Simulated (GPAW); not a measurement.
# Near-edge structure at the Te K edge of Te on a Se site in CdIn2Se4, part 2 of 3

Aim: near-edge spectra at the defect, next to it and farther off in Te on a Se site in CdIn2Se4.

GPAW 26.7.0; X-ray absorption from dipole matrix elements to empty bands, plane-wave PAW PBE.

So far. Step 3 (Ground state of the crystal): The mesh shows a gap of 0.52 eV. The excited electron is kept all the same, which keeps the cell neutral.

## Step 5: Spectrum with XCH, Te atom 7

The holes are 7.3 Å apart. In GPAW the data set carries the hole's charge, so charge=0 means a charged cell and charge=-1 a neutral one. The excited electron is kept in the cell, where it fills the lowest empty states and screens the hole. After the field has converged, empty bands are computed with the density fixed and the dipole matrix elements are summed.

The absorber has 2 In at 2.78 Å and 1 Cd at 2.80 Å (pyramidal; the defect atom itself).

The input, xas.py:

```python
import numpy as np
from ase import Atoms
from ase.parallel import parprint, paropen
from gpaw import GPAW, PW, FermiDirac, Mixer, MixerDif, setup_paths
from gpaw.test import gen
setup_paths.insert(0, '.')
gen('Te', name='fch1s', xcname='PBE', corehole=(1, 0, 1), write_xml=True)
from gpaw.mpi import world
world.barrier()

atoms = Atoms('In4Cd2TeSe7',
    cell=[[-2.91963597, 2.91963597, 5.99435028],
     [2.91963597, -2.91963597, 5.99435028],
     [5.83927194, 5.83927194, 0]],
    scaled_positions=[[0.9984066, 0.5003029, 0.2511276],
     [0.4967865, 0.9969965, 0.7439638],
     [0.496167, 0.9965989, 0.2584034],
     [0.9983444, 0.5002233, 0.7490055],
     [0.4950526, 0.5112197, 0.0007871],
     [0.9955131, 0.9990287, 0.5001982],
     [0.6851298, 0.1019593, 0.0015149],
     [0.1626355, 0.6069486, 0.5001768],
     [0.6144039, 0.6127381, 0.2819194],
     [0.1137123, 0.1157632, 0.7754863],
     [0.1039158, 0.6626728, 0.9999932],
     [0.6036476, 0.166719, 0.5011171],
     [0.1136143, 0.115682, 0.2248546],
     [0.6141752, 0.6130935, 0.7196775]],
    pbc=True)
atoms.calc = calc = GPAW(legacy_gpaw=True, mode=PW(400, force_complex_dtype=True), xc='PBE', setups={6: 'fch1s'},
    kpts={'size': (2, 2, 2), 'gamma': True}, occupations=FermiDirac(0.04),
    charge=-1, mixer=Mixer(0.1, 5, 50), maxiter=150,
    convergence={'density': 0.0001, 'eigenstates': 1e-6}, txt='scf.txt')
energy = atoms.get_potential_energy() + calc.get_reference_energy()
ef = calc.get_fermi_level()
out = dict(energy=energy, fermi=ef, forces=atoms.get_forces().tolist())
parprint(f'all-electron energy {energy:.4f} eV, Fermi level {ef:.4f} eV')
ev = np.array([[calc.get_eigenvalues(k, s) for k in range(len(calc.get_ibz_k_points()))] for s in range(calc.get_number_of_spins())])
out['homo'], out['lumo'], out['counts'] = ev[ev < ef].max(), ev[ev > ef].min(), sorted(set((ev < ef).sum((0, 2)).tolist()))
out['filled'] = (ev[:, 0] < ef).sum(1).tolist()

from ase.units import Ha
from gpaw.xas import dipole_matrix_elements
nb = int(calc.get_number_of_electrons() / 2) + 191
top, nb = nb, nb + 8 + nb // 12
nscf = calc.fixed_density(kpts={'size': (2, 2, 2), 'gamma': True}, nbands=nb,
    convergence={'bands': top, 'eigenstates': 5e-3}, maxiter=60, txt='nscf.txt')
cell = atoms.cell.array
ops = [cell.T @ U.T @ np.linalg.inv(cell.T) for U in nscf.wfs.kd.symmetry.op_scc]
filled = [62]  # bands filled in the ground state, by spin
E = np.arange(-6, 28, 0.1)
fwhm = np.interp(E, [4, 25], [9.89, 9.89])
Y, X, zero, highest = 0, 0, 1e9, 1e9
for spin in range(nscf.get_number_of_spins()):
    wfs = nscf.wfs
    mine = wfs.bd.get_slice()  # this rank's bands
    A = dipole_matrix_elements(wfs.setups[6])
    eps = np.zeros((wfs.kd.nibzkpts, nb))
    d = np.zeros((3, A.shape[1], wfs.kd.nibzkpts, nb), complex)
    for kpt in wfs.kpt_u:
        if kpt.s == spin and 6 in kpt.P_ani:
            eps[kpt.k, mine] = kpt.eps_n * Ha
            d[:, :, kpt.k, mine] = (kpt.weight * wfs.nspins / 2) ** 0.5 * np.inner(A, kpt.P_ani[6])
    world.sum(eps)
    world.sum(d)
    T = np.einsum('amkn,bmkn->abkn', d, d.conj()).real
    T = sum(np.einsum('ai,ijkn,bj->abkn', R, T, R) for R in ops) / len(ops)
    empty = np.ones_like(eps, bool) & (np.arange(nb) >= filled[spin])
    zero, highest = min(zero, eps[empty].min()), min(highest, eps[:, top - 1].min())
    lines = [(eps, T, empty)] if spin == 0 else lines + [(eps, T, empty)]
for eps, T, empty in lines:
    f = np.einsum('aakn->akn', T).reshape(3, -1)
    x = eps.ravel() - zero
    w = np.interp(x, E, fwhm) / 2.35482
    g = np.exp(-0.5 * ((E[:, None] - x) / w) ** 2) / (w * (2 * np.pi) ** 0.5)
    Y = Y + (f * empty.ravel()) @ g.T
    X = X + (f * ~empty.ravel()) @ g.T
out.update(E=E.round(2).tolist(), xas=Y.tolist(), xes=X.tolist(), zero=zero, valid=highest - zero, nk=len(eps), nb=nb)
for i in range(0, len(E), 10):
    parprint(f'{E[i]:7.2f}', *(f'{v:10.3e}' for v in Y[:, i]))
import json
with paropen('out.json', 'w') as f:
    json.dump(out, f)
```

The run is started by

```sh
$ OMP_NUM_THREADS=1 mpirun -n 4 gpaw python xas.py
```

Numbers of over 12 decimals in the logs are rounded to 6 here.

The program printed:

```text
Input parameters:
  charge: -1
  convergence: {density: 0.0001,
                eigenstates: 1e-06}
  kpts: {gamma: True,
         size: (2, 2, 2)}
  maxiter: 150
  mixer: {backend: pulay,
          beta: 0.1,
          method: separate,
          nmaxold: 5,
          weight: 50}
  mode: {ecut: 400.0,
         force_complex_dtype: True,
         name: pw}
  occupations: {fixmagmom: False,
                name: fermi-dirac,
                width: 0.04}
  setups: {6: fch1s}
  xc: PBE

Initialize ...

[... PAW data sets ...]

Reference energy: -1559841.311272  # eV

Spin-paired calculation

[... convergence settings ...]
Symmetries present (total): 1
  [... symmetry matrices ...]

8 k-points: 2 x 2 x 2 Monkhorst-Pack grid + [1/4,1/4,1/4]
8 k-points in the irreducible part of the Brillouin zone
       k-points in crystal coordinates                weights
   0:     0.00000000    0.00000000    0.00000000          1/8
   1:     0.00000000    0.00000000    0.50000000          1/8
   2:     0.00000000    0.50000000    0.00000000          1/8
   3:     0.00000000    0.50000000    0.50000000          1/8
   4:     0.50000000    0.00000000    0.00000000          1/8
   5:     0.50000000    0.00000000    0.50000000          1/8
   6:     0.50000000    0.50000000    0.00000000          1/8
   7:     0.50000000    0.50000000    0.50000000          1/8

Wave functions: Plane wave expansion
  Cutoff energy: 400.000 eV
  Number of coefficients (min, max): 7396, 7470
  Pulay-stress correction: 0.000000 eV/Ang^3 (de/decut=0.000000)
  Using FFTW library
  Wavefunction extrapolation:
    Improved wavefunction reuse through dual PAW basis

Occupation numbers: Fermi-Dirac:
  width: 0.0400  # eV

Eigensolver
   Davidson(niter=2)

Densities:
  Coarse grid: 35*35*40 grid
  Fine grid: 70*70*80 grid
  Total Charge: 0.000000

Density mixing:
  Method: separate
  Backend: pulay
  Linear mixing parameter: 0.1
  old densities: 5
  Width of damping distribution: 1.1
  Damping of long wavelength oscillations: 50

[... Hamiltonian set-up ...]
Number of atoms: 14
Number of atomic orbitals: 86
Number of bands in calculation: 79
Number of valence electrons: 125
Bands to converge: occupied

... initialized

Initializing position-dependent things.

Density initialized from atomic densities
Creating initial wave functions:
  79 bands from LCAO basis set

                    Cd

                      In

             In            In
                        Se
                  In
                Se

                  Se            Se
        Te Cd         Se

                         Se
               Se

Atomic positions and initial magnetic moments

Positions:
   0 In     0.012121    2.920684    8.983790    ( 0.0000,  0.0000,  0.0000)
   1 In     5.804638    2.883776    8.954259    ( 0.0000,  0.0000,  0.0000)
   2 In     2.969967    0.047809    8.948162    ( 0.0000,  0.0000,  0.0000)
   3 In     2.919315    5.827979    8.982940    ( 0.0000,  0.0000,  0.0000)
   4 Cd     0.051798   -0.042606    6.031949    ( 0.0000,  0.0000,  0.0000)
   5 Cd     2.931058    2.910529   11.955982    ( 0.0000,  0.0000,  0.0000)
   6 Te    -1.693800    1.711491    4.718088    ( 0.0000,  0.0000,  0.0000)
[...]
11 Se     1.650487    4.201831    4.617847    ( 0.0000,  0.0000,  0.0000)
  12 Se     1.319024    1.306950    1.374482    ( 0.0000,  0.0000,  0.0000)
  13 Se     4.199234    4.205551    7.356678    ( 0.0000,  0.0000,  0.0000)

Unit cell:
           periodic     x           y           z      points  spacing
  1. axis:    yes   -2.919636    2.919636    5.994350    35     0.1943
  2. axis:    yes    2.919636   -2.919636    5.994350    35     0.1943
  3. axis:    yes    5.839272    5.839272    0.000000    40     0.2064

  Lengths:   7.278790   7.278790   8.257978
  Angles:   90.000000  90.000000  69.119183

Effective grid spacing dv^(1/3) = 0.2028

iter:   1   -59.708811
iter:   2   -57.959363   -1.78  -1.17
iter:   3   -56.107013   -1.42  -1.25
iter:   4   -56.011862   -2.48  -1.50
iter:   5   -56.022012   -2.82  -1.68
iter:   6   -55.991875c  -3.20  -1.94
iter:   7   -55.991750c  -3.69  -2.47
iter:   8   -55.989356c  -4.96  -2.66
iter:   9   -55.986818c  -4.15  -2.75
iter:  10   -55.986773c  -5.70  -3.21
iter:  11   -55.986786c  -5.57  -3.32
iter:  12   -55.986764c  -6.33c -3.55
iter:  13   -55.986769c  -6.70c -3.84
iter:  14   -55.986771c  -7.65c -4.12c

Converged after 14 iterations.

Dipole moment: (-2.083405, 0.328480, -28.919028) |e|*Ang

Energy contributions relative to reference atoms: (reference = -1559841.311272)

Kinetic:       +176.726258
Potential:     -167.992151
External:        +0.000000
XC:             -65.634198
Entropy (-ST):   -0.011803
Local:           +0.919222
SIC:             +0.000000
--------------------------
Free energy:    -55.992672
Extrapolated:   -55.986771

Showing only first 2 kpts
 Kpt  Band  Eigenvalues  Occupancy
  0    60      3.94509    2.00000
  0    61      3.95146    2.00000
  0    62      4.67064    2.00000
  0    63      5.42463    1.99989

  1    60      3.55626    2.00000
  1    61      3.95476    2.00000
  1    62      6.03040    0.00941
[...]
Fermi level: 5.81621

No gap
No difference between direct/indirect transitions

Forces in eV/Ang:
  0 In    0.04011    0.11669    0.04695
  1 In   -0.48752   -0.68046   -0.56158
  2 In    0.68733    0.49326   -0.54168
  3 In   -0.11549   -0.03703    0.04082
  4 Cd    0.44918   -0.45320    0.46795
  5 Cd   -0.01406    0.01871   -0.03679
  6 Te   -0.29177    0.28824    0.85497
[...]
11 Se   -0.11481    0.09546    0.25536
 12 Se    0.00098   -0.11513   -0.11306
 13 Se    0.06440    0.20795   -0.20781
Scalar-relativistic atomic PBE calculation for Te (Tellurium, Z=52)
Core hole in 1s state (1s occupation: 1.0)
750 radial gridpoints.
|------------------------------------------------|
|------------------------------------------------|
[... the atom generator's iteration count ...]

Energy contributions:
-------------------------
Kinetic:    +5837.300854
XC:          -157.825395
Potential: -11297.295547
-------------------------
Total:      -5617.820089

state      eigenvalue         ekin         rmax
-----------------------------------------------
1s^1.0 : -1186.592786  1496.476856        0.018
2s^2.0 :  -185.199412   318.833754        0.100
2p^6.0 :  -168.155525   303.034527        0.080
3s^2.0 :   -37.696878    93.121434        0.288
3p^6.0 :   -31.889897    86.890351        0.280
3d^10.0:   -22.675085    79.763418        0.232
4s^2.0 :    -6.895748    26.345077        0.685
4p^6.0 :    -5.034984    22.890747        0.716
4d^10.0:    -2.209861    16.808328        0.777
5s^2.0 :    -0.953543     4.579225        1.703
5p^4.0 :    -0.564984     3.113453        1.982
-----------------------------------------------
(units: Bohr and Hartree)

Generating PAW setup
Kinetic energy of the core from tauc = 5976.270196
Cutoffs:
rc(s)=2.230
rc(p)=2.260
rc(d)=2.340
rc(vbar)=2.160
rc(comp)=2.160
rc(nct)=2.340

Kinetic energy of the core states: 5815.688593
Charge: 1.0
Core electrons: 45.0
Valence electrons: 6.0
Pseudo-core charge: 1.294972
Shape function alpha=2.143
Pseudo-electron charge 8.213287
state    eigenvalue         norm
--------------------------------
5s(2) :    -0.953543     1.327979
*s    :     0.046457
5p(4) :    -0.564984     1.065589
*p    :     0.435016
*d    :     0.000000
--------------------------------

Diagonalizing with gridspacing h=0.050

state   all-electron     PAW
-------------------------------
5s:      -0.953543    -0.958612
5p:      -0.564984    -0.567648
*d:                   -0.148396
*f:                   -0.023744
-------------------------------
all-electron energy -1559897.2980 eV, Fermi level 5.8162 eV
[...]
25.00  1.230e-08  1.232e-08  1.223e-08
  26.00  1.211e-08  1.215e-08  1.213e-08
  27.00  1.178e-08  1.183e-08  1.192e-08
```

Wall time 2.5 min (4 MPI ranks of Arm Neoverse V1, shared host); peak memory 0.53 GiB.

The Te K spectrum, Te atom 7, excited-electron core hole (neutral cell) (energy from the bottom of the conduction band, which holds the excited electron; intensity scaled to a mean of 1 over the first 20 eV):

```tsv
E (eV)	isotropic	ε ∥ x	ε ∥ z
-2.00	0.38	0.36	0.41
-1.25	0.46	0.44	0.49
-0.50	0.55	0.53	0.58
0.25	0.63	0.61	0.67
1.00	0.72	0.70	0.76
1.75	0.80	0.78	0.84
2.50	0.87	0.85	0.91
3.25	0.93	0.92	0.97
4.00	0.98	0.97	1.01
4.75	1.02	1.01	1.04
5.50	1.05	1.04	1.06
6.25	1.06	1.05	1.07
7.00	1.07	1.06	1.07
7.75	1.07	1.07	1.07
8.50	1.06	1.07	1.06
9.25	1.06	1.06	1.05
10.00	1.05	1.05	1.04
10.75	1.04	1.05	1.04
11.50	1.04	1.04	1.03
12.25	1.03	1.03	1.03
13.00	1.03	1.03	1.03
13.75	1.03	1.03	1.03
14.50	1.03	1.03	1.03
15.25	1.03	1.03	1.04
16.00	1.04	1.03	1.04
16.75	1.04	1.04	1.05
17.50	1.05	1.04	1.05
18.25	1.05	1.05	1.06
19.00	1.06	1.06	1.06
19.75	1.06	1.06	1.07
20.50	1.07	1.07	1.07
21.25	1.08	1.08	1.07
22.00	1.08	1.08	1.08
22.75	1.08	1.09	1.08
23.50	1.09	1.09	1.08
24.25	1.08	1.09	1.08
25.00	1.08	1.08	1.08
25.75	1.07	1.07	1.07
26.50	1.06	1.05	1.06
27.25	1.03	1.03	1.04
```

Main maxima below 22 eV (height): 7.4 eV (1.07). A K edge sees empty p states on the absorber.

The energy difference (zero at 31913 eV) isn't read as a photon energy: for so heavy an absorber the terms left out (the hole's spin, the functional's error) amount to tens of eV or more.

## Step 6: Cell without a hole, the energy reference

The absorbing element, whose data set is made anew, changes for the next run, so it gets a reference energy of its own.

The input, scf.py:

```python
import numpy as np
from ase import Atoms
from ase.parallel import parprint, paropen
from gpaw import GPAW, PW, FermiDirac, Mixer, MixerDif, setup_paths
from gpaw.test import gen
setup_paths.insert(0, '.')
gen('In', name='nch1s', xcname='PBE', corehole=(1, 0, 0), write_xml=True)
from gpaw.mpi import world
world.barrier()

atoms = Atoms('In4Cd2TeSe7',
    cell=[[-2.91963597, 2.91963597, 5.99435028],
     [2.91963597, -2.91963597, 5.99435028],
     [5.83927194, 5.83927194, 0]],
    scaled_positions=[[0.9984066, 0.5003029, 0.2511276],
     [0.4967865, 0.9969965, 0.7439638],
     [0.496167, 0.9965989, 0.2584034],
     [0.9983444, 0.5002233, 0.7490055],
     [0.4950526, 0.5112197, 0.0007871],
     [0.9955131, 0.9990287, 0.5001982],
     [0.6851298, 0.1019593, 0.0015149],
     [0.1626355, 0.6069486, 0.5001768],
     [0.6144039, 0.6127381, 0.2819194],
     [0.1137123, 0.1157632, 0.7754863],
     [0.1039158, 0.6626728, 0.9999932],
     [0.6036476, 0.166719, 0.5011171],
     [0.1136143, 0.115682, 0.2248546],
     [0.6141752, 0.6130935, 0.7196775]],
    pbc=True)
atoms.calc = calc = GPAW(legacy_gpaw=True, mode=PW(400, force_complex_dtype=True), xc='PBE', setups={1: 'nch1s'},
    kpts={'size': (2, 2, 2), 'gamma': True}, occupations=FermiDirac(0.02),
    charge=0, mixer=Mixer(0.1, 5, 50), maxiter=150,
    convergence={'density': 0.0001, 'eigenstates': 1e-6}, txt='scf.txt')
energy = atoms.get_potential_energy() + calc.get_reference_energy()
ef = calc.get_fermi_level()
out = dict(energy=energy, fermi=ef, forces=atoms.get_forces().tolist())
parprint(f'all-electron energy {energy:.4f} eV, Fermi level {ef:.4f} eV')
ev = np.array([[calc.get_eigenvalues(k, s) for k in range(len(calc.get_ibz_k_points()))] for s in range(calc.get_number_of_spins())])
out['homo'], out['lumo'], out['counts'] = ev[ev < ef].max(), ev[ev > ef].min(), sorted(set((ev < ef).sum((0, 2)).tolist()))
out['filled'] = (ev[:, 0] < ef).sum(1).tolist()
import json
with paropen('out.json', 'w') as f:
    json.dump(out, f)
```

The run is started by

```sh
$ OMP_NUM_THREADS=1 mpirun -n 4 gpaw python scf.py
```

The program printed:

```text
Input parameters:
  convergence: {density: 0.0001,
                eigenstates: 1e-06}
  kpts: {gamma: True,
         size: (2, 2, 2)}
  maxiter: 150
  mixer: {backend: pulay,
          beta: 0.1,
          method: separate,
          nmaxold: 5,
          weight: 50}
  mode: {ecut: 400.0,
         force_complex_dtype: True,
         name: pw}
  occupations: {fixmagmom: False,
                name: fermi-dirac,
[...]
*s    :     0.698527
5p(1) :    -0.092631     1.007688
*p    :     0.907369
4d(10):    -0.684593     0.305013
*d    :     0.315407
--------------------------------

Diagonalizing with gridspacing h=0.050

state   all-electron     PAW
-------------------------------
5s:      -0.301473    -0.302180
5p:      -0.092631    -0.093322
4d:      -0.684593    -0.685550
*f:                    0.061360
-------------------------------
all-electron energy -1591810.5064 eV, Fermi level 4.4835 eV
[key lines of the parts left out:]
Converged after 15 iterations.
Dipole moment: (-1.698171, 0.042435, -28.546380) |e|*Ang
Free energy:    -47.181387
Fermi level: 4.48354
```

It took 45 s on 4 MPI ranks; peak memory 0.33 GiB; 3 min of CPU time.

Reference energy: -1591810.506 eV with the cores included.

[end of part 2 of 3]

[Banner, clock and machine lines of the logs are left out without a mark of their own.]

[Logs are printed without paths, hosts, clocks, repeated set-up lines and the standing remarks that a program may print on its own settings, such as how far it seeks lower states.]

[Hosts, paths, dates, database ids (printed as entryN), source tags and the programs' standing remarks are cut or masked in the printed files.]

[Lists of maxima count a maximum above −3 eV only where it reaches 4 % of the highest in the window and stands out from its surroundings by 2 % of it (1.5 % where it reaches 55 %); shoulders and weaker maxima are passed over, and of the rest the first, up to two pre-edge ones and the few strongest are named.]
